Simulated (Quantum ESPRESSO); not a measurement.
# Angle-resolved view of the (001) face of hcp Mg (6-atom slab), part 3 of 3

Aim: the bands that angle-resolved photoemission would see on the (001) face of hcp Mg (6-atom slab), and the vacuum level.

From the literature, measured:
- Work function, clean Mg(0001) work function: 3.84 eV (clean Mg surface, quoted literature value; literature value quoted for comparison; surface orientation of the measured sample not stated explicitly). Quoted in “O adsorption and incipient oxidation of the Mg(0001) surface”, 2003, arxiv:cond-mat/0307038.
- Relaxation, expansion of first interlayer distance relative to bulk spacing: 1.7 % (clean Mg(0001), quoted literature value; literature value quoted for comparison; temperature not stated). Quoted in “O adsorption and incipient oxidation of the Mg(0001) surface”, 2003, arxiv:cond-mat/0307038.

Quantum ESPRESSO 7.5; DFT, PBEsol, plane waves, ultrasoft GBRV pseudopotentials, scalar-relativistic.

So far, work function, upper face (eV): step 4 (planar potential and vacuum level) 3.77.

## (5) Bands by layer

The bands are solved at chosen points on the fixed potential, and their plane-wave coefficients give each state's share by layer.

The input, bands.in:

```
&control
  calculation = 'bands'
  prefix = 'pes'
  outdir = './tmp'
  pseudo_dir = './pp'
  verbosity = 'high'
/
&system
  ibrav = 0
  nat = 6
  ntyp = 1
  ecutwfc = 40.0
  ecutrho = 200.0
  occupations = 'smearing'
  nbnd = 39
  smearing = 'fd'
  degauss = 0.00367
/
&electrons
  conv_thr = 3.6e-08
  mixing_beta = 0.3
  electron_maxstep = 120
  mixing_mode = 'local-TF'
  diago_full_acc = .true.
/
ATOMIC_SPECIES
Mg 24.3050 mg_pbesol_v1.4.uspp.F.UPF
CELL_PARAMETERS angstrom
 3.208999910 0.000000000 0.000000000
 1.604499960 2.779074150 0.000000000
 0.000000000 0.000000000 27.028539840
ATOMIC_POSITIONS crystal
Mg 0.000000000 0.000000000 0.738634010
Mg 0.666666670 0.666666670 0.642248230
Mg 0.000000000 0.000000000 0.548202900
Mg 0.666666670 0.666666670 0.451797100
Mg 0.000000000 0.000000000 0.357751770
Mg 0.666666670 0.666666670 0.261365990
K_POINTS crystal
48
 -0.33333333 0.33333333 0.00000000 1
 -0.36666667 0.31666667 0.00000000 1
 -0.40000000 0.30000000 0.00000000 1
 -0.43333333 0.28333333 0.00000000 1
 -0.46666667 0.26666667 0.00000000 1
 0.50000000 0.25000000 0.00000000 1
 ! [... 40 more points ...]
 -0.36666667 0.26666667 0.00000000 1
 -0.35000000 0.30000000 0.00000000 1
```

On the command line:

```
$ OMP_NUM_THREADS=1 mpirun -n 4 pw.x -nk 4 -in bands.in > bands.out
```

The program printed:

```text
[banner, memory and clock lines left out]
Program PWSCF v.7.5 starts

          URL

     Atomic positions and unit cell read from directory:
     ./tmp/pes.save/

     Message from routine setup:
     using ibrav=0 with symmetry is DISCOURAGED, use correct ibrav instead

     G-vector sticks info

     bravais-lattice index     =            0
     lattice parameter (alat)  =       6.0641  a.u.
     unit-cell volume          =    1626.6309 (a.u.)^3
     number of atoms/cell      =            6
     number of atomic types    =            1
     number of electrons       =        60.00
     number of Kohn-Sham states=           39
     kinetic-energy cutoff     =      40.0000  Ry
     charge density cutoff     =     200.0000  Ry
     Exchange-correlation= SLA  PW   PSX  PSC
                           (   1   4  10   8   0   0   0)

     celldm(1)=   6.064131  celldm(2)=   0.000000  celldm(3)=   0.000000
     celldm(4)=   0.000000  celldm(5)=   0.000000  celldm(6)=   0.000000

     crystal axes: (cart. coord. in units of alat)
               a(1) = (   1.000000   0.000000   0.000000 )
               a(2) = (   0.500000   0.866025   0.000000 )
               a(3) = (   0.000000   0.000000   8.422730 )

     reciprocal axes: (cart. coord. in units 2 pi/alat)
               b(1) = (  1.000000 -0.577351  0.000000 )
               b(2) = (  0.000000  1.154701  0.000000 )
               b(3) = (  0.000000  0.000000  0.118726 )

     PseudoPot. # 1 for Mg read from file:
     ./pp/mg_pbesol_v1.4.uspp.F.UPF
     Pseudo is Ultrasoft, Zval = 10.0
     Generated by new atomic code, or converted to UPF format
     Using radial grid of  821 points,  7 beta functions with:
                l(1) =   0
                l(2) =   0
                l(3) =   0
                l(4) =   1
                l(5) =   1
                l(6) =   2
                l(7) =   2
     Q(r) pseudized with  8 coefficients,  rinner =    1.200   1.200   1.200
                                                       1.200   1.200

     atomic species   valence    mass     pseudopotential
     Mg               10.00    24.30500     Mg( 1.00)

     12 Sym. Ops., with inversion, found ( 6 have fractional translation)

                                    s                        frac. trans.

      isym =  1     identity

 cryst.   s( 1) = (     1          0          0      )
                  (     0          1          0      )
                  (     0          0          1      )

 cart.    s( 1) = (  1.0000000 -0.0000000  0.0000000 )
                  (  0.0000000  1.0000000  0.0000000 )
                  (  0.0000000  0.0000000  1.0000000 )

      isym =  2     180 deg rotation - cart. axis [1,0,0]

 cryst.   s( 2) = (     1          0          0      )    f =(  0.3333333 )
                  (     1         -1          0      )       (  0.3333333 )
                  (     0          0         -1      )       (  0.0000000 )

 cart.    s( 2) = (  1.0000000 -0.0000000  0.0000000 )    f =(  0.5000000 )
                  (  0.0000000 -1.0000000  0.0000000 )       (  0.2886750 )
                  (  0.0000000  0.0000000 -1.0000000 )       (  0.0000000 )

      isym =  3     120 deg rotation - cryst. axis [0,0,1]

 cryst.   s( 3) = (    -1          1          0      )
                  (    -1          0          0      )
                  (     0          0          1      )

 cart.    s( 3) = ( -0.5000000 -0.8660258  0.0000000 )
                  (  0.8660250 -0.5000000  0.0000000 )
                  (  0.0000000  0.0000000  1.0000000 )

      isym =  4     120 deg rotation - cryst. axis [0,0,-1]

 cryst.   s( 4) = (     0         -1          0      )
                  (     1         -1          0      )
                  (     0          0          1      )

 cart.    s( 4) = ( -0.5000000  0.8660258  0.0000000 )
[...]
isym =  5     180 deg rotation - cryst. axis [0,1,0]

 cryst.   s( 5) = (     0         -1          0      )    f =(  0.3333333 )
                  (    -1          0          0      )       (  0.3333333 )
                  (     0          0         -1      )       (  0.0000000 )

 cart.    s( 5) = ( -0.5000000 -0.8660258  0.0000000 )    f =(  0.5000000 )
                  ( -0.8660250  0.5000000  0.0000000 )       (  0.2886750 )
                  (  0.0000000  0.0000000 -1.0000000 )       (  0.0000000 )

      isym =  6     180 deg rotation - cryst. axis [1,1,0]

 cryst.   s( 6) = (    -1          1          0      )    f =(  0.3333333 )
                  (     0          1          0      )       (  0.3333333 )
                  (     0          0         -1      )       (  0.0000000 )

 cart.    s( 6) = ( -0.5000000  0.8660258  0.0000000 )    f =(  0.5000000 )
[...]
isym =  7     inversion

 cryst.   s( 7) = (    -1          0          0      )    f =(  0.3333333 )
[...]
cart.    s( 7) = ( -1.0000000  0.0000000  0.0000000 )    f =(  0.5000000 )
[...]
isym =  8     inv. 180 deg rotation - cart. axis [1,0,0]

 cryst.   s( 8) = (    -1          0          0      )
[...]
cart.    s( 8) = ( -1.0000000  0.0000000  0.0000000 )
[...]
isym =  9     inv. 120 deg rotation - cryst. axis [0,0,1]

 cryst.   s( 9) = (     1         -1          0      )    f =(  0.3333333 )
[...]
Dynamical RAM for                hpsi:       8.27 MB

     Dynamical RAM for                spsi:       8.27 MB

     Dynamical RAM for      wfcinit/wfcrot:       8.31 MB

     Dynamical RAM for           addusdens:      63.53 MB

     The potential is recalculated from file :
     ./tmp/pes.save/charge-density

     negative rho (up, down):  2.133E-05 0.000E+00
     Starting wfcs are   30 randomized atomic wfcs +    9 random wfcs

     Band Structure Calculation
     Davidson diagonalization with overlap

     Computing kpt #:     1  of    12 on this pool

     Computing kpt #:     2  of    12 on this pool

     Computing kpt #:     3  of    12 on this pool

     Computing kpt #:     4  of    12 on this pool

     Computing kpt #:     5  of    12 on this pool

     Computing kpt #:     6  of    12 on this pool

     Computing kpt #:     7  of    12 on this pool

     Computing kpt #:     8  of    12 on this pool

     Computing kpt #:     9  of    12 on this pool

     Computing kpt #:    10  of    12 on this pool

     Computing kpt #:    11  of    12 on this pool

     Computing kpt #:    12  of    12 on this pool

     ethr =  6.00E-11,  avg # of iterations = 35.5

     End of band structure calculation

          k =-0.3333 0.5774 0.0000 (  7026 PWs)   bands (ev):

   -74.3925 -74.3925 -74.1455 -74.1455 -74.1306 -74.1306 -41.3731 -41.3731
   -41.3451 -41.3451 -41.3450 -41.3450 -41.1165 -41.1165 -41.1156 -41.1112
   -41.1063 -41.1063 -41.0954 -41.0953 -41.0940 -41.0940 -41.0929 -41.0929
     1.0069   1.0198   1.0198   1.3533   1.3533   1.3694   1.9055   1.9055
     1.9867   2.7585   3.3816   3.3816   3.8248   4.3351   4.3351

          k =-0.3667 0.5774 0.0000 (  7034 PWs)   bands (ev):

   -74.3925 -74.3925 -74.1456 -74.1455 -74.1306 -74.1306 -41.3731 -41.3731
   -41.3461 -41.3461 -41.3439 -41.3439 -41.1171 -41.1168 -41.1149 -41.1109
   -41.1067 -41.1060 -41.0957 -41.0955 -41.0939 -41.0938 -41.0928 -41.0926
     0.4317   0.7962   1.3211   1.3268   1.3672   1.6738   1.6935   1.9411
     2.2695   2.6942   3.4538   3.5111   3.6461   4.3796   4.6291

          k =-0.4000 0.5774 0.0000 (  7024 PWs)   bands (ev):

   -74.3925 -74.3925 -74.1456 -74.1455 -74.1306 -74.1306 -41.3732 -41.3732
   -41.3469 -41.3469 -41.3427 -41.3427 -41.1178 -41.1173 -41.1138 -41.1101
[...]
2.6105   2.8533   3.1185   3.7370   3.9382   4.3650   4.6439

          k =-0.4333 0.5774 0.0000 (  7020 PWs)   bands (ev):

[...]
2.9062   3.0071   3.1709   3.8532   4.1521   4.2946   4.6545

          k =-0.4667 0.5774 0.0000 (  7010 PWs)   bands (ev):

[...]
3.0969   3.3947   3.4954   3.5794   4.2269   4.5092   4.6908

          k = 0.5000-0.0000 0.0000 (  6982 PWs)   bands (ev):

[...]
3.4065   3.4220   3.7750   3.8544   3.9755   4.9134   5.1124

          k = 0.4667-0.0000 0.0000 (  6986 PWs)   bands (ev):

[...]
3.5825   3.7201   3.9009   4.2912   4.4251   5.2410   5.4672

          k = 0.4333 0.0000 0.0000 (  6950 PWs)   bands (ev):

[...]
3.8682   4.2141   4.3214   4.7791   4.8918   5.1207   5.8152

          k = 0.4000-0.0000 0.0000 (  6942 PWs)   bands (ev):

[...]
4.3950   4.7225   4.7386   5.1380   5.2909   5.4217   5.9956

          k = 0.3667-0.0000 0.0000 (  6946 PWs)   bands (ev):

[...]
4.9506   4.9541   5.2920   5.4796   5.8062   5.8976   6.0255

          k = 0.3333 0.0000 0.0000 (  6914 PWs)   bands (ev):

[...]
k = 0.3000-0.0000 0.0000 (  6910 PWs)   bands (ev):

[...]
k = 0.2667-0.0000 0.0000 (  6928 PWs)   bands (ev):

[...]
k = 0.2333 0.0000 0.0000 (  6920 PWs)   bands (ev):

[...]
k = 0.2000-0.0000 0.0000 (  6930 PWs)   bands (ev):

[...]
k = 0.1667-0.0000 0.0000 (  6930 PWs)   bands (ev):

[...]
k = 0.1333 0.0000 0.0000 (  6916 PWs)   bands (ev):

[...]
k = 0.1000-0.0000 0.0000 (  6899 PWs)   bands (ev):

[...]
k = 0.0667-0.0000 0.0000 (  6897 PWs)   bands (ev):

[...]
k = 0.0333 0.0000 0.0000 (  6869 PWs)   bands (ev):

[...]
k = 0.0000 0.0000 0.0000 (  6835 PWs)   bands (ev):

[...]
k = 0.3889-0.2245 0.0000 (  6960 PWs)   bands (ev):

[...]
k = 0.4167-0.2406 0.0000 (  6962 PWs)   bands (ev):

[...]
k = 0.4444-0.2566 0.0000 (  6974 PWs)   bands (ev):

[...]
k = 0.4722-0.2726 0.0000 (  6962 PWs)   bands (ev):

[...]
k = 0.5000-0.2887 0.0000 (  6976 PWs)   bands (ev):

[...]
k =-0.4833 0.3175 0.0000 (  6958 PWs)   bands (ev):

[...]
k =-0.4667 0.3464 0.0000 (  6960 PWs)   bands (ev):

[...]
k =-0.4500 0.3753 0.0000 (  6966 PWs)   bands (ev):

[...]
k =-0.4333 0.4041 0.0000 (  6966 PWs)   bands (ev):

[...]
k =-0.4167 0.4330 0.0000 (  6974 PWs)   bands (ev):

[...]
2.8576   2.9111   3.8778   4.1461   4.9019   5.0047   5.2819

          k =-0.4000 0.4619 0.0000 (  7000 PWs)   bands (ev):

[...]
2.9811   3.0215   3.4507   4.2954   4.3762   4.8059   5.0286

          k =-0.3833 0.4907 0.0000 (  7008 PWs)   bands (ev):

[...]
2.8770   2.8981   3.2129   3.9675   4.2348   4.4833   5.0034

          k =-0.3667 0.5196 0.0000 (  7006 PWs)   bands (ev):

[...]
0.4661   0.4853   0.8221   0.8482   1.4114   1.4314   2.2030   2.3865
     2.3960   2.5255   3.4246   3.6821   3.9074   4.3456   4.7187

          k =-0.3500 0.5485 0.0000 (  7012 PWs)   bands (ev):

   -74.3925 -74.3925 -74.1456 -74.1455 -74.1306 -74.1306 -41.3731 -41.3731
   -41.3462 -41.3462 -41.3438 -41.3438 -41.1173 -41.1166 -41.1148 -41.1109
   -41.1067 -41.1060 -41.0956 -41.0956 -41.0938 -41.0938 -41.0927 -41.0926
     0.7236   0.7403   1.0782   1.0938   1.6047   1.6365   1.6820   1.9918
     2.2988   2.6289   3.3423   3.6665   3.7498   4.1009   4.7968

     XML data file, pseudopotentials, collected wavefunctions

                                        0.00s GPU  (     467 calls)
```

Run time: 35 s. Hardware: 4 MPI ranks of Arm Neoverse V2, shared host; 2.3 min of CPU time.

A(k,E), total over k along the path and E. Zero: Fermi level.

Ten even steps from '_' (0.01 eV⁻¹) to '@' (5.52 eV⁻¹), each cell a mean:
```
====++==**::__..::..__________........==--..::::::----++====
======##++::..____..::......::::..__..::::::::--------::++++
++==**##--__....______......______..::::------::....::==--==
--++++--::..__..::..____________....__..==----::--========--
==++++::....______..::......::::..____..--==::----::::==##==
%%%%==..::....________......________......--==----====--==%%
@@++::............______________..::....::::::------::--++@@
**--::........__..::..______..............--==::--==++++**##
::--::..........__....::::::....__....__....==++++++++**==..
__::::::....__..::..__________..::..__....::--****##**--..__
__..--::::....____..::::....::..____......::--====--..______
____::::::....::..____......______......::::--..____________
______::::......::....________..::....::::::..______________
______..::::..::__..::::::::::..__..::::::::________________
________::::::..::..____..____..::..::::--..________________
__________::::::..::::......::::..::::--..__________________
__________..--::::::............::::--..____________________
____________..--::::::::::::::::::--..______________________
______________..::--::::::::::----..________________________
__________________::----------::____________________________
______________________......________________________________
____________________________________________________________
```
Columns: k along the path (Å⁻¹) from 0 to 3.09; rows upwards: E (eV) from -7.7 to 2.97.

A(k,E), top over k along the path and E. Zero: Fermi level.

Ten even steps from '0' (0.00 eV⁻¹) to '9' (1.00 eV⁻¹), each cell a mean:
```
456551023111111122144233333444
555842101232223310122334443255
547520220012221001223432112445
464221012100000122014433345444
553212101222222210022433322475
973121210011111000211243345449
642212121000000012112234432566
232111212211011221121233356543
022221121122222112202146654320
012212112110101121021224442100
001221210222222210112222110000
001222121001111012112210000000
000122212210001121122200000000
000022221122222112222100000000
000012222111111122221000000000
000001222232222322210000000000
000000122212221232200000000000
000000012233233221000000000000
000000001222222210000000000000
000000000011211000000000000000
000000000000000000000000000000
000000000000000000000000000000
```
Columns: k along the path (Å⁻¹) from 0 to 3.09; rows upwards: E (eV) from -7.7 to 2.97.

A(k,E), middle over k along the path and E. Zero: Fermi level.

Ten even steps from '0' (0.00 eV⁻¹) to '9' (0.93 eV⁻¹), each cell a mean:
```
633443000000000000142211122435
433662100000000000022122223365
446630110000000001223221112544
255310011100000011014323455532
446311000121111100013423322353
675110100001110000111242223248
962201010000000001011333222468
731110101100000110011332345459
222121010011111001102145544662
032112001000000011021145567410
012211210111111100211236642000
002221121000000002101221100000
000321102210001121012220000000
000222110122222100122300000000
000022211000100011223100000000
000003231111011112222000000000
000001313211111232220000000000
000000131233333213200000000000
000000013211111232000000000000
000000001233333310000000000000
000000000011221000000000000000
000000000000000000000000000000
```
Columns: k along the path (Å⁻¹) from 0 to 3.09; rows upwards: E (eV) from -7.7 to 2.97.

Peaks of A(k,E) at the labelled points: for each region the eleven nearest the zero at most, each over 6 % of that point's highest, and the highest may be left out; weight and spread sum the levels within three half widths or 0.3 eV, so near peaks share levels. Peaks of the spectral function, the first 40 of 60 rows:

```csv
point,weight on,E (eV),A (1/eV),weight near the peak,rms spread of levels (eV)
K,total,-0.44,6.341,6,0.172
K,total,-0.16,6.617,8,0.345
K,total,0.42,5.539,6,0.288
K,total,1.26,2.415,1,0
K,total,1.9,3.901,3,0.209
K,total,2.32,2.721,5,0.427
K,total,2.84,3.627,3,0.241
K,top,-0.12,0.789,1.1,0.331
K,top,0.42,1.436,1.217,0.261
K,top,1.26,0.565,0.252,0
K,top,1.9,0.722,0.563,0.213
K,top,2.32,0.53,0.922,0.421
K,top,2.84,0.658,0.562,0.245
K,middle,-0.48,1.53,1.062,0.126
K,middle,0.44,0.945,0.716,0.254
K,middle,1.26,0.26,0.078,0
K,middle,1.9,0.56,0.463,0.218
K,middle,2.34,0.503,0.956,0.414
K,middle,2.84,0.859,0.684,0.229
Γ,total,-6.72,2.008,2,0.2
Γ,total,-6.36,2.089,2,0.2
Γ,total,-5.68,1.883,1,0
Γ,total,-4.82,1.786,1,0
Γ,total,-3.68,1.719,1,0
Γ,total,-2.32,1.704,1,0
Γ,total,-1.12,1.69,1,0
Γ,total,0.6,1.675,1,0
Γ,total,2.06,1.707,1,0
Γ,top,-6.34,0.286,0.191,0.171
Γ,top,-5.68,0.418,0.233,0
Γ,top,-4.82,0.425,0.243,0
Γ,top,-3.68,0.349,0.202,0
Γ,top,-2.32,0.372,0.218,0
Γ,top,-1.12,0.398,0.236,0
Γ,top,0.6,0.414,0.247,0
Γ,top,2.06,0.476,0.283,0
Γ,middle,-6.74,0.498,0.32,0.102
Γ,middle,-5.68,0.432,0.253,0
Γ,middle,-4.82,0.149,0.069,0
Γ,middle,-3.68,0.352,0.212,0
```

States with weight above 0.08 nearest the zero at K of the zone, within the window kept, -6.7 to 3.0 eV (levels that the program groups as degenerate share a row):

```csv
E (eV),"weight, total","weight, top","weight, middle"
-0.49,1.00,0.05,0.29
-0.47,2.00,0.08,0.59
-0.14,2.00,0.21,0.15
-0.12,1.00,0.15,0.03
0.41,2.00,0.62,0.30
0.49,1.00,0.24,0.24
1.26,1.00,0.25,0.08
1.89,2.00,0.36,0.27
2.33,1.00,0.20,0.19
2.84,2.00,0.36,0.49
```

States with weight above 0.08 nearest the zero at Γ of the zone, within the window kept, -6.7 to 3.0 eV (levels that the program groups as degenerate share a row):

```csv
E (eV),"weight, total","weight, top","weight, middle"
-6.75,1.00,0.05,0.30
-6.35,1.00,0.14,0.02
-5.67,1.00,0.23,0.25
-4.82,1.00,0.24,0.07
-3.67,1.00,0.20,0.21
-2.31,1.00,0.22,0.11
-1.12,1.00,0.24,0.12
0.60,1.00,0.25,0.16
2.05,1.00,0.28,0.07
```

States with weight above 0.08 nearest the zero at M of the zone, within the window kept, -6.7 to 3.0 eV (levels that the program groups as degenerate share a row):

```csv
E (eV),"weight, total","weight, top","weight, middle"
-2.00,1.00,0.04,0.30
-1.99,1.00,0.04,0.30
-1.64,1.00,0.14,0.04
-1.61,1.00,0.13,0.04
-1.04,1.00,0.26,0.21
-0.99,1.00,0.25,0.22
-0.05,1.00,0.23,0.10
0.04,1.00,0.22,0.09
0.99,1.00,0.20,0.21
1.11,1.00,0.19,0.23
```

## (6) What came out

| Quantity | Value |
| --- | --- |
| work function | 3.77 eV |

In words: The Fermi level of the (001) face of hcp Mg (6-atom slab) lies 3.77 eV below the vacuum. No level with weight over 0.3 between −3.0 and 3.0 eV at the labelled points has over 36 % of its weight in the top region and under 6 % in the middle, the test used here for a surface state; levels near these limits can still be surface states of a thicker slab. Against experiment, the work function is 3.77 eV here and 3.84 eV measured (quoted in “O adsorption and incipient oxidation of the Mg(0001) surface”, 2003, arxiv:cond-mat/0307038), 0.07 eV lower in the calculation. Small or evenly spaced maxima in the DOS and spectra can be ripples of the k-mesh or the slab's few quantum-well levels. The slab's own atoms span 12.9 Å, so bulk bands appear as a few quantum-well levels, and states of the two faces can mix.

[Logs are printed without paths, hosts, clocks, repeated set-up lines and the standing remarks that a program may print on its own settings, such as how far it seeks lower states.]

[Hosts, paths, dates, database ids (printed as entryN), source tags and the programs' standing remarks are cut or masked in the printed files.]

[Maps of the electrostatic potential energy from the unnamed code leave out the sawtooth potential of an applied field or a dipole correction, so their vacuum need not be flat; work functions include it.]
